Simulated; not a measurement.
# Charge state +1 of V_Al-V_O in Al2O3 (R-3c)

How does the lattice of Al2O3 (R-3c) respond to V_Al-V_O at charge +1, and which states lie at the filling edge? The model is a cell of 80 host atoms with 1 Al and 1 O taken out.

Main program and level: unnamed code; plane-wave PAW DFT, PBEsol and LDA; relaxation and single points of a defect supercell at fixed charge in a uniform background.

## Step 1: Set-up

The cell holds 78 atoms: 31 Al and 47 O. Its edges and angles: a = 10.280 Å, b = 10.280 Å, c = 10.280 Å, α = 55.3°, β = 55.3°, γ = 55.3°. It derives from Al2O3 (space group R-3c). Nearest the centre at fractional (0.526, 0.352, 0.449): O17 at 2.13 Å, O46 at 2.19 Å, O25 at 2.24 Å, Al51 at 2.24 Å, O19 at 2.24 Å, Al40 at 2.47 Å, Al52 at 2.69 Å, O15 at 2.75 Å. The cell carries charge +1.

Screening for the image-charge correction: ε∞ = (3.30, 3.30, 3.26), ε0 = (9.72, 9.72, 11.81), computed on the host (DFPT, PBEsol).

The cell's shortest repeat is 9.5 Å.

Spin is on, and the cell's moment is fixed at 2 μB.

## Step 2: Relaxation, PBEsol

Each atom starts 0.05 Å or so off its site in a random direction. Forces are taken at one point at (¼, ¼, ¼). The cell holds 1 electron fewer than the neutral one, with a uniform background that keeps it neutral on the whole. The moment is locked at 2 μB to get this spin state; other moments, where tried, are runs of their own.

qp1_M2.relax/input.yaml reads:

```yaml
crystal:
  lattice:
    - [4.77386743, 2.75619364, 8.67653806]
    - [-4.77386743, 2.75619364, 8.67653806]
    - [0.0, -5.51238729, 8.67653806]
  atoms:
    - { symbol: Al, position: [0.32396044, 0.32396044, 0.32396044] }
    - { symbol: Al, position: [0.07396044, 0.07396044, 0.07396044] }
    - { symbol: Al, position: [0.17603956, 0.17603956, 0.17603956] }
    - { symbol: O, position: [0.22207012, 0.02792988, 0.375] }
    - { symbol: O, position: [0.47207012, 0.125, 0.27792988] }
    - { symbol: O, position: [0.02792988, 0.375, 0.22207012] }
    - { symbol: O, position: [0.375, 0.22207012, 0.02792988] }
    - { symbol: O, position: [0.125, 0.27792988, 0.47207012] }
    - { symbol: O, position: [0.27792988, 0.47207012, 0.125] }
    - { symbol: Al, position: [0.32396044, 0.32396044, 0.82396044] }
    - { symbol: Al, position: [0.42603956, 0.42603956, 0.92603956] }
    - { symbol: Al, position: [0.07396044, 0.07396044, 0.57396044] }
    - { symbol: Al, position: [0.17603956, 0.17603956, 0.67603956] }
    - { symbol: O, position: [0.22207012, 0.02792988, 0.875] }
    - { symbol: O, position: [0.47207012, 0.125, 0.77792988] }
    - { symbol: O, position: [0.02792988, 0.375, 0.72207012] }
    - { symbol: O, position: [0.375, 0.22207012, 0.52792988] }
    - { symbol: O, position: [0.125, 0.27792988, 0.97207012] }
    - { symbol: O, position: [0.27792988, 0.47207012, 0.625] }
    - { symbol: Al, position: [0.32396044, 0.82396044, 0.32396044] }
    - { symbol: Al, position: [0.42603956, 0.92603956, 0.42603956] }
    - { symbol: Al, position: [0.07396044, 0.57396044, 0.07396044] }
    - { symbol: Al, position: [0.17603956, 0.67603956, 0.17603956] }
    - { symbol: O, position: [0.22207012, 0.52792988, 0.375] }
    - { symbol: O, position: [0.47207012, 0.625, 0.27792988] }
    - { symbol: O, position: [0.02792988, 0.875, 0.22207012] }
    - { symbol: O, position: [0.375, 0.72207012, 0.02792988] }
    - { symbol: O, position: [0.125, 0.77792988, 0.47207012] }
    - { symbol: O, position: [0.27792988, 0.97207012, 0.125] }
    - { symbol: Al, position: [0.32396044, 0.82396044, 0.82396044] }
    - { symbol: Al, position: [0.42603956, 0.92603956, 0.92603956] }
    - { symbol: Al, position: [0.07396044, 0.57396044, 0.57396044] }
    - { symbol: Al, position: [0.17603956, 0.67603956, 0.67603956] }
    - { symbol: O, position: [0.22207012, 0.52792988, 0.875] }
    - { symbol: O, position: [0.47207012, 0.625, 0.77792988] }
    - { symbol: O, position: [0.02792988, 0.875, 0.72207012] }
    - { symbol: O, position: [0.375, 0.72207012, 0.52792988] }
    - { symbol: O, position: [0.125, 0.77792988, 0.97207012] }
    - { symbol: O, position: [0.27792988, 0.97207012, 0.625] }
    - { symbol: Al, position: [0.82396044, 0.32396044, 0.32396044] }
    - { symbol: Al, position: [0.92603956, 0.42603956, 0.42603956] }
    - { symbol: Al, position: [0.57396044, 0.07396044, 0.07396044] }
    - { symbol: Al, position: [0.67603956, 0.17603956, 0.17603956] }
    - { symbol: O, position: [0.72207012, 0.02792988, 0.375] }
    - { symbol: O, position: [0.97207012, 0.125, 0.27792988] }
    - { symbol: O, position: [0.52792988, 0.375, 0.22207012] }
    - { symbol: O, position: [0.875, 0.22207012, 0.02792988] }
    - { symbol: O, position: [0.77792988, 0.47207012, 0.125] }
    - { symbol: Al, position: [0.82396044, 0.32396044, 0.82396044] }
    - { symbol: Al, position: [0.92603956, 0.42603956, 0.92603956] }
    - { symbol: Al, position: [0.57396044, 0.07396044, 0.57396044] }
    - { symbol: Al, position: [0.67603956, 0.17603956, 0.67603956] }
    - { symbol: O, position: [0.72207012, 0.02792988, 0.875] }
    - { symbol: O, position: [0.97207012, 0.125, 0.77792988] }
    - { symbol: O, position: [0.52792988, 0.375, 0.72207012] }
    - { symbol: O, position: [0.875, 0.22207012, 0.52792988] }
    - { symbol: O, position: [0.625, 0.27792988, 0.97207012] }
    - { symbol: O, position: [0.77792988, 0.47207012, 0.625] }
    - { symbol: Al, position: [0.82396044, 0.82396044, 0.32396044] }
    - { symbol: Al, position: [0.92603956, 0.92603956, 0.42603956] }
    - { symbol: Al, position: [0.57396044, 0.57396044, 0.07396044] }
    - { symbol: Al, position: [0.67603956, 0.67603956, 0.17603956] }
    - { symbol: O, position: [0.72207012, 0.52792988, 0.375] }
    - { symbol: O, position: [0.97207012, 0.625, 0.27792988] }
    - { symbol: O, position: [0.52792988, 0.875, 0.22207012] }
    - { symbol: O, position: [0.875, 0.72207012, 0.02792988] }
    - { symbol: O, position: [0.625, 0.77792988, 0.47207012] }
    - { symbol: O, position: [0.77792988, 0.97207012, 0.125] }
    - { symbol: Al, position: [0.82396044, 0.82396044, 0.82396044] }
    - { symbol: Al, position: [0.92603956, 0.92603956, 0.92603956] }
    - { symbol: Al, position: [0.57396044, 0.57396044, 0.57396044] }
    - { symbol: Al, position: [0.67603956, 0.67603956, 0.67603956] }
    - { symbol: O, position: [0.72207012, 0.52792988, 0.875] }
    - { symbol: O, position: [0.97207012, 0.625, 0.77792988] }
    - { symbol: O, position: [0.52792988, 0.875, 0.72207012] }
    - { symbol: O, position: [0.875, 0.72207012, 0.52792988] }
    - { symbol: O, position: [0.625, 0.77792988, 0.97207012] }
    - { symbol: O, position: [0.77792988, 0.97207012, 0.625] }
  host:
    repeats: [2, 2, 2]
    atoms:
      - { symbol: Al, position: [0.64792089, 0.64792089, 0.64792089] }
      - { symbol: Al, position: [0.85207911, 0.85207911, 0.85207911] }
      # ... 8 more atoms of the perfect host
total_charge: 1
basis:
  ecutwfc: 420
  xc_grid: 2
hamiltonian:
  xc: pbesol
kpoints:
  mp_grid: { grid: [1, 1, 1], shift: [0.25, 0.25, 0.25] }
magnetization:
  spin_polarized: true
  initial_magnetization: 2
  spin_locking: { lock_magnetization: hard }
scf:
  occupations: { method: fixed }
  max_iter: 60
output:
  forces: true
  charged_corrections:
    epsilon: [3.3, 3.3, 3.26]
    static_epsilon: [9.72, 9.72, 11.81]
    defect_position: [0.525524, 0.35206, 0.448988]
relax:
  f_tol: 0.02
  max_steps: 80
  random_displacement: { amplitude: 0.05, seed: 653 }
checkpoint:
  write: "../qp1_M2.relax.run"
  compress: false
  write_wavefunctions: true
  write_every: 100000
```

The run is started by

```bash
$ dft run input.yaml --threads 4 --pin off --max-ram 6594MiB --backend cpu --events-out ev --progress --plain --runs-dir out
```

Numbers of over 12 decimals in the logs are rounded to 6 here.

Output:

```text
[... repeated set-up lines and file paths are left out, and long positions are rounded to six places ...]
Engine: dft, aarch64-unknown-linux-gnu
Pseudopotentials: kind: paw
Pseudopotential: Al, paw, valence charge 3, recommended cutoff 420 eV (normal), Al.paw
Pseudopotential: O, paw, valence charge 6, recommended cutoff 420 eV (normal), O.paw
Functional definition: PBEsol
  exchange = pbesol_x
  correlation = pbesol_c
Crystal: 78 atoms, lattice volume = 684.980 Å³
Basis set: ecut = 420 eV, 13367 PW (Γ), exchange–correlation on 144×144×144 points (8 copies of the dense FFT grid, shifted against one another)
Bands: 266, of which v1, the nominal top of the filled ones, is band 187 counted from 1 (186 counted from 0)
Symmetry: 1 space group operations
k-points: 1
Non-local potential: Al, projectors of the file, l = 0: 2, l = 1: 2, l = 2: 1
Non-local potential: O, projectors of the file, l = 0: 2, l = 1: 2, l = 2: 1
PAW form: soft (Blöchl's): semilocal exchange-correlation on the pseudo side does not see the compensation charge
PAW frozen core: Al, regenerated for the run's functional, and the local potential with it (the file was generated under x = pbe(κ = 0.804, μ = 0.219515), c = pbe(β = 0.066725))
PAW frozen core: O, regenerated for the run's functional, and the local potential with it (the file was generated under x = pbe(κ = 0.804, μ = 0.219515), c = pbe(β = 0.066725))
PAW one-centre angular grid: Al, 110 points (default); XC on 64 Gauss nodes
PAW one-centre angular grid: O, 110 points (default); XC on 64 Gauss nodes
Initial density: superposition of atomic densities (chi_scale 0.1, normalization cell, long waves kept (reshape's long-wave potential 0.16 eV rms))
Starting moments: Σ|m| = 2 μB on 78 of 78 sites
Initial wavefunctions: pseudopotential atomic-orbital guess
Functional: x = pbesol(κ = 0.804, μ = 0.123457), c = pbesol(β = 0.046)
SCF iter   1: F=—  HF=-42768.345795 eV  |F-HF|=—  |Δ(HF+E_count)|=         —  Δρ=6.43e-2 (↑6.04e-2 ↓6.43e-2)  dr2=1.02e2  dr2_m=1.42e0  M=2.000 μB ∫|m|=2.039 μB  β_m=0.30  ethr=3.10e-3  ⟨swp⟩=5.0  Hψ=1596  notcnv=0  defer=152
preconditioner: auto → Resta (q_TF=auto, 2.467 Å⁻¹)  ε∞=3.3  [insulator: Δε(μ)=0.506 eV  Ē_g=18.004 eV  n_scr=174 (ndim 8)  ℏωp=27.4 eV  f_vac=0.000  ε∞_Penn≈3.3]
spin=Collinear: Resta preconditioning applied to the charge; magnetization (m = ρ↑ − ρ↓) channel mixes plain (no charge-response kernel on spin).
SCF iter   2: F=—  HF=-42745.698572 eV  |F-HF|=—  |Δ(HF+E_count)|=    2.26e1  Δρ=3.64e-2 (↑3.00e-2 ↓3.64e-2)  dr2=3.02e1  dr2_m=8.33e-1  M=2.000 μB ∫|m|=2.046 μB  β_m=0.40  ethr=3.10e-3  ⟨swp⟩=3.0  Hψ=910  notcnv=0  defer=154
SCF iter   3: F=—  HF=-42741.923540 eV  |F-HF|=—  |Δ(HF+E_count)|=    3.78e0  Δρ=3.91e-2 (↑1.82e-2 ↓3.91e-2)  dr2=2.22e1  dr2_m=1.25e0  M=2.000 μB ∫|m|=2.135 μB  β_m=0.35  ethr=3.10e-3  ⟨swp⟩=3.0  Hψ=853  notcnv=0  defer=154
SCF iter   4: F=—  HF=-42739.511665 eV  |F-HF|=—  |Δ(HF+E_count)|=    2.41e0  Δρ=2.73e-2 (↑1.22e-2 ↓2.73e-2)  dr2=7.65e0  dr2_m=8.48e-1  M=2.000 μB ∫|m|=2.126 μB  β_m=0.40  ethr=3.10e-3  ⟨swp⟩=2.5  Hψ=844  notcnv=0  defer=152
SCF iter   5: F=—  HF=-42738.721815 eV  |F-HF|=—  |Δ(HF+E_count)|=   7.90e-1  Δρ=1.74e-2 (↑8.75e-3 ↓1.74e-2)  dr2=3.02e0  dr2_m=3.80e-1  M=2.000 μB ∫|m|=2.118 μB  β_m=0.50  ethr=2.04e-3  ⟨swp⟩=2.0  Hψ=621  notcnv=0  defer=153
SCF iter   6: F=—  HF=-42738.948786 eV  |F-HF|=—  |Δ(HF+E_count)|=   2.27e-1  Δρ=2.65e-2 (↑5.04e-3 ↓2.65e-2)  dr2=7.48e0  dr2_m=8.41e-1  M=2.000 μB ∫|m|=2.199 μB  β_m=0.37  ethr=8.07e-4  ⟨swp⟩=3.0  Hψ=710  notcnv=0  defer=154  recentre
SCF iter   7: F=—  HF=-42738.538893 eV  |F-HF|=—  |Δ(HF+E_count)|=   4.10e-1  Δρ=1.55e-2 (↑2.67e-3 ↓1.55e-2)  dr2=2.70e0  dr2_m=3.10e-1  M=2.000 μB ∫|m|=2.165 μB  β_m=0.31  ethr=8.07e-4  ⟨swp⟩=2.0  Hψ=645  notcnv=0  defer=154
SCF iter   8: F=—  HF=-42738.432931 eV  |F-HF|=—  |Δ(HF+E_count)|=   1.06e-1  Δρ=6.83e-3 (↑1.15e-3 ↓6.83e-3)  dr2=4.35e-1  dr2_m=7.88e-2  M=2.000 μB ∫|m|=2.156 μB  β_m=0.30  ethr=7.22e-4  ⟨swp⟩=2.0  Hψ=473  notcnv=0  defer=151
SCF iter   9: F=—  HF=-42738.415589 eV  |F-HF|=—  |Δ(HF+E_count)|=   1.73e-2  Δρ=4.96e-3 (↑6.92e-4 ↓4.96e-3)  dr2=2.24e-1  dr2_m=4.14e-2  M=2.000 μB ∫|m|=2.156 μB  β_m=0.58  ethr=1.16e-4  ⟨swp⟩=1.5  Hψ=468  notcnv=0  defer=151
SCF iter  10: F=—  HF=-42738.417948 eV  |F-HF|=—  |Δ(HF+E_count)|=   2.36e-3  Δρ=1.00e-2 (↑6.23e-4 ↓1.00e-2)  dr2=9.04e-1  dr2_m=1.48e-1  M=2.000 μB ∫|m|=2.154 μB  β_m=0.39  ethr=5.99e-5  ⟨swp⟩=2.5  Hψ=675  notcnv=0  defer=154  recentre
SCF iter  11: F=—  HF=-42738.401581 eV  |F-HF|=—  |Δ(HF+E_count)|=   1.64e-2  Δρ=1.96e-3 (↑2.98e-4 ↓1.96e-3)  dr2=3.22e-2  dr2_m=6.50e-3  M=2.000 μB ∫|m|=2.158 μB  β_m=0.42  ethr=5.99e-5  ⟨swp⟩=2.0  Hψ=473  notcnv=0  defer=153
SCF iter  12: F=—  HF=-42738.400399 eV  |F-HF|=—  |Δ(HF+E_count)|=   1.18e-3  Δρ=1.06e-3 (↑1.31e-4 ↓1.06e-3)  dr2=9.38e-3  dr2_m=1.84e-3  M=2.000 μB ∫|m|=2.159 μB  β_m=0.47  ethr=8.61e-6  ⟨swp⟩=2.0  Hψ=612  notcnv=0  defer=154
SCF iter  13: F=—  HF=-42738.400390 eV  |F-HF|=—  |Δ(HF+E_count)|=   9.72e-6  Δρ=4.70e-4 (↑7.50e-5 ↓4.70e-4)  dr2=1.04e-3  dr2_m=4.13e-4  M=2.000 μB ∫|m|=2.160 μB  β_m=0.72  ethr=2.51e-6  ⟨swp⟩=2.0  Hψ=529  notcnv=0  defer=149
[...]
relax step   2: F+E_penalty+E_count = -42741.23123633 eV  Δ(F+E_penalty+E_count) = -2.831e0 eV  max|allowed force component| = 1.789e0 eV/Å  Δτ_max = 0.1372 Å  (13 SCF iters, dr2 threshold 1.00e-4 eV, accepted)
relax step   3: F+E_penalty+E_count = -42742.69304228 eV  Δ(F+E_penalty+E_count) = -1.462e0 eV  max|allowed force component| = 4.142e-1 eV/Å  Δτ_max = 0.1565 Å  (23 SCF iters, dr2 threshold 1.00e-4 eV, accepted)
relax step   4: F+E_penalty+E_count = -42742.74724817 eV  Δ(F+E_penalty+E_count) = -5.421e-2 eV  max|allowed force component| = 4.124e-1 eV/Å  Δτ_max = 0.0685 Å  (21 SCF iters, dr2 threshold 1.07e-5 eV, accepted)
relax step   5: F+E_penalty+E_count = -42742.80242080 eV  Δ(F+E_penalty+E_count) = -5.517e-2 eV  max|allowed force component| = 6.482e-2 eV/Å  Δτ_max = 0.0247 Å  (17 SCF iters, dr2 threshold 1.06e-5 eV, accepted)
relax step   6: F+E_penalty+E_count = -42742.80428492 eV  Δ(F+E_penalty+E_count) = -1.864e-3 eV  max|allowed force component| = 2.467e-2 eV/Å  Δτ_max = 0.0071 Å  (16 SCF iters, accepted)
[...]
relax step   7: F+E_penalty+E_count = -42742.80455283 eV  Δ(F+E_penalty+E_count) = -2.679e-4 eV  max|allowed force component| = 1.841e-2 eV/Å  Δτ_max = 0.0026 Å  (15 SCF iters, accepted)
NSCF: frozen V_eff on 1 k-points
the band table was solved once a step of the walk had ended and its energy, with any forces and stress, was formed, with the checks that follow a solve (2830 applications of the Hamiltonian). They found nothing against the state; [...]
SCF converged after 15 iterations
Stability checked in part: among states of this total moment the steps that led to this state did not find it unstable. No probe was made; neither looks for a lower state of another moment (fixed_total_moment; see scf.lower_state_search)
Magnetization: 2.0000 μB (188.0000 up, 186.0000 down)
Absolute magnetization: 2.1526 μB (∫|ρ↑−ρ↓|, with the PAW one-centre terms)
Spin contamination: 0.0038 ħ² per cell (⟨S²⟩ above its minimum at these occupations)
Per-site moments (μB) at R_I (Å): [(-0.0014546, 0.770255), (-0.00011767, 0.761767), (-1.71147857447239e-5, 0.758325), [... 75 left out ...]
Free energy (F): -42742.804553 eV
Harris-Foulkes:  -42742.804553 eV  (|F-HF|=2.30e-9)
Internal energy: -42742.804553 eV  (E = F + TS)
E sigma→0 (E₀):  -42742.804553 eV
Fermi energy:    7.453511 (↑ 7.234841, ↓ 7.453511) eV
--- Per-component energies (eV) ---
  E_band       = 303.647309
  E_kinetic    = 9192.811149
  E_local      = -16297.683485  (includes V_loc(G=0)·N_el)
  E_nonlocal   = 2556.005074
  E_hartree    = 6033.809787
  E_xc         = -4716.006093
  E_vxc        = -5393.605859  (∫ρ·V_xc dr)
  E_paw        = -21284.300683  (= ΣΔE_a)
  E_vpaw       = -1821.617364  (= ΣTr[D̂ρ^β])
  E_aug_tail   = 0.118232  (compensation charges beyond the density's cutoff)
  E_ewald      = -18229.810375
  E_core_change = 2.251842  (= ΣΔE_core)
  E_smearing   = -0.000000  (= −TS)
  E_closure    = -0.000000  (closes the sum)
  E_deformation_potential = 18.072447  (in the stress; not in F)
  Σ components = -42742.804553   (vs F -42742.804553, Δ=0.00e0)
--- Forces (eV/Å), atoms counted from 1 ---
  atom   1  Al    -0.00595155    -0.00174512     0.00379155
  atom   2  Al    -0.00064010    -0.00228654    -0.00200606
  [... 12 atoms left out ...]
  atom  15  O     -0.00320710     0.00229784     0.00264972
  [... 1 atom left out ...]
  atom  17  O     -0.00262957    -0.00155721    -0.00247472
  [... 1 atom left out ...]
  atom  19  O     -0.00691179    -0.00498304     0.00080167
  [... 4 atoms left out ...]
  atom  24  O     -0.00590219    -0.00347249     0.00419756
  atom  25  O     -0.00036338     0.00466596     0.00008863
  [... 14 atoms left out ...]
  atom  40  Al    -0.00101728     0.00046198    -0.00202202
  [... 5 atoms left out ...]
  atom  46  O      0.00695389     0.00058302     0.00204227
  [... 1 atom left out ...]
  atom  48  O     -0.00054224     0.00230857     0.00000018
  [... 2 atoms left out ...]
  atom  51  Al     0.00556370    -0.00087653    -0.00028061
  atom  52  Al     0.00212106     0.00003803     0.00061700
  [... 26 atoms left out ...]
  max |Σ_I F_I| component: 8.87e-6 eV/Å
--- Charged-cell corrections in eV (Makov–Payne, q = +1.000 e, ε = [9.720, 9.720, 11.810]) ---
  F (periodic)     = -42742.804553  (uncorrected; the corrections below are reported, never added to it)
  E_corr1          = +0.227441  (monopole, q²α_M/2ε̄L, of the cell on which ε is isotropic)
  F Makov-Payne    = -42742.577112  (F + E_corr1; no measured alignment; for a localised charge, not one spread in a band: unchecked)
  no potential alignment in this run, which stands beside a crystal: run the host's input off dft write-host-input, and read the two finished runs by dft place-levels (neither reads a slab, a wire or a sheet, whose cell leaves a vacuum)
--- Band table (eV) ---
  k-point 0 ↑: bands = ["-11.9257", "-11.4118", "-11.1034", "-10.9795", [... 258 left out ...] "20.1053", "20.1459", "20.1828", "20.2147"]
  k-point 0 ↓: bands = ["-11.8946", "-11.3790", "-11.0886", "-10.9422", [... 258 left out ...] "20.1210", "20.1627", "20.2013", "20.2285"]
--- Relaxed structure (7 steps of the walk, 7 accepted, 0 SCFs on fresh bases) ---
  F+E_penalty+E_count = -42742.80455283 eV   max|allowed force component| = 1.841e-2 eV/Å
  atoms:
    - { symbol: Al, position: [0.331214, 0.327265, 0.330149] }
    - { symbol: Al, position: [0.072889, 0.075322, 0.073068] }
    [... 12 atoms left out ...]
    - { symbol: O, position: [0.475924, 0.130149, 0.765904] }
    [... 1 atom left out ...]
    - { symbol: O, position: [0.373506, 0.206705, 0.532934] }
    [... 1 atom left out ...]
    - { symbol: O, position: [0.258899, 0.478719, 0.638675] }
    [... 4 atoms left out ...]
    - { symbol: O, position: [0.206298, 0.532111, 0.372649] }
    - { symbol: O, position: [0.473078, 0.643476, 0.260441] }
    [... 14 atoms left out ...]
    - { symbol: Al, position: [0.849333, 0.332911, 0.304802] }
    [... 5 atoms left out ...]
    - { symbol: O, position: [0.531311, 0.369900, 0.214271] }
    [... 1 atom left out ...]
    - { symbol: O, position: [0.777890, 0.469228, 0.127443] }
    [... 2 atoms left out ...]
    - { symbol: Al, position: [0.560411, 0.062311, 0.582226] }
    - { symbol: Al, position: [0.679022, 0.166784, 0.694109] }
    [... 26 atoms left out ...]
```

It took 3 min on 4 threads of Arm Neoverse V2, shared host; peak memory 2.2 GiB; 12 min of CPU time.

Relaxation path:

```
step  energy less that of the first step (eV)  largest force component (eV/Å)
   1                                   0.0000                          3.0789
   2                                  -2.8308                          1.7888
   3                                  -4.2926                          0.4142
   4                                  -4.3468                          0.4124
   5                                  -4.4020                          0.0648
   6                                  -4.4038                          0.0247
   7                                  -4.4041                          0.0184
```

The atoms that moved most (Å, from the sites as typed, ahead of the random displacement, the mean shift of all atoms taken out):

```
atom      dx      dy      dz  length
Al40   0.082   0.204   0.137   0.259
Al51  -0.005  -0.112  -0.142   0.181
 O25  -0.080   0.154   0.022   0.174
Al52   0.062  -0.113   0.107   0.168
 O19  -0.119  -0.106   0.016   0.160
 Al1   0.023  -0.002   0.150   0.152
 O24  -0.092  -0.016  -0.116   0.149
 O17   0.070  -0.071  -0.098   0.140
```

The largest force component ends at 0.0184 eV/Å, within the tolerance of 0.02 eV/Å. The energy fell by 4.40 eV, counted from the randomly displaced start.

Neighbours of the ideal centre at the end:

```
atom  distance (Å)
 O17         2.253
 O46         2.281
Al51         2.362
 O19         2.400
 O25         2.402
 O15         2.657
Al40         2.700
Al52         2.848
 O55         2.858
 O48         2.895
 O63         2.908
```

(Part 1 of 2 ends here.)

[Logs are printed without paths, hosts, clocks, repeated set-up lines and the standing remarks that a program may print on its own settings, such as how far it seeks lower states.]

[Hosts, paths, dates, database ids (printed as entryN), source tags and the programs' standing remarks are cut or masked in the printed files.]

[A defect's name tells the site on which it was built; relaxed atoms can leave that site.]

[For some hosts the program warned that the k-mesh of the response run may be too coarse for force constants and the static dielectric constant; such warnings are not shown here.]
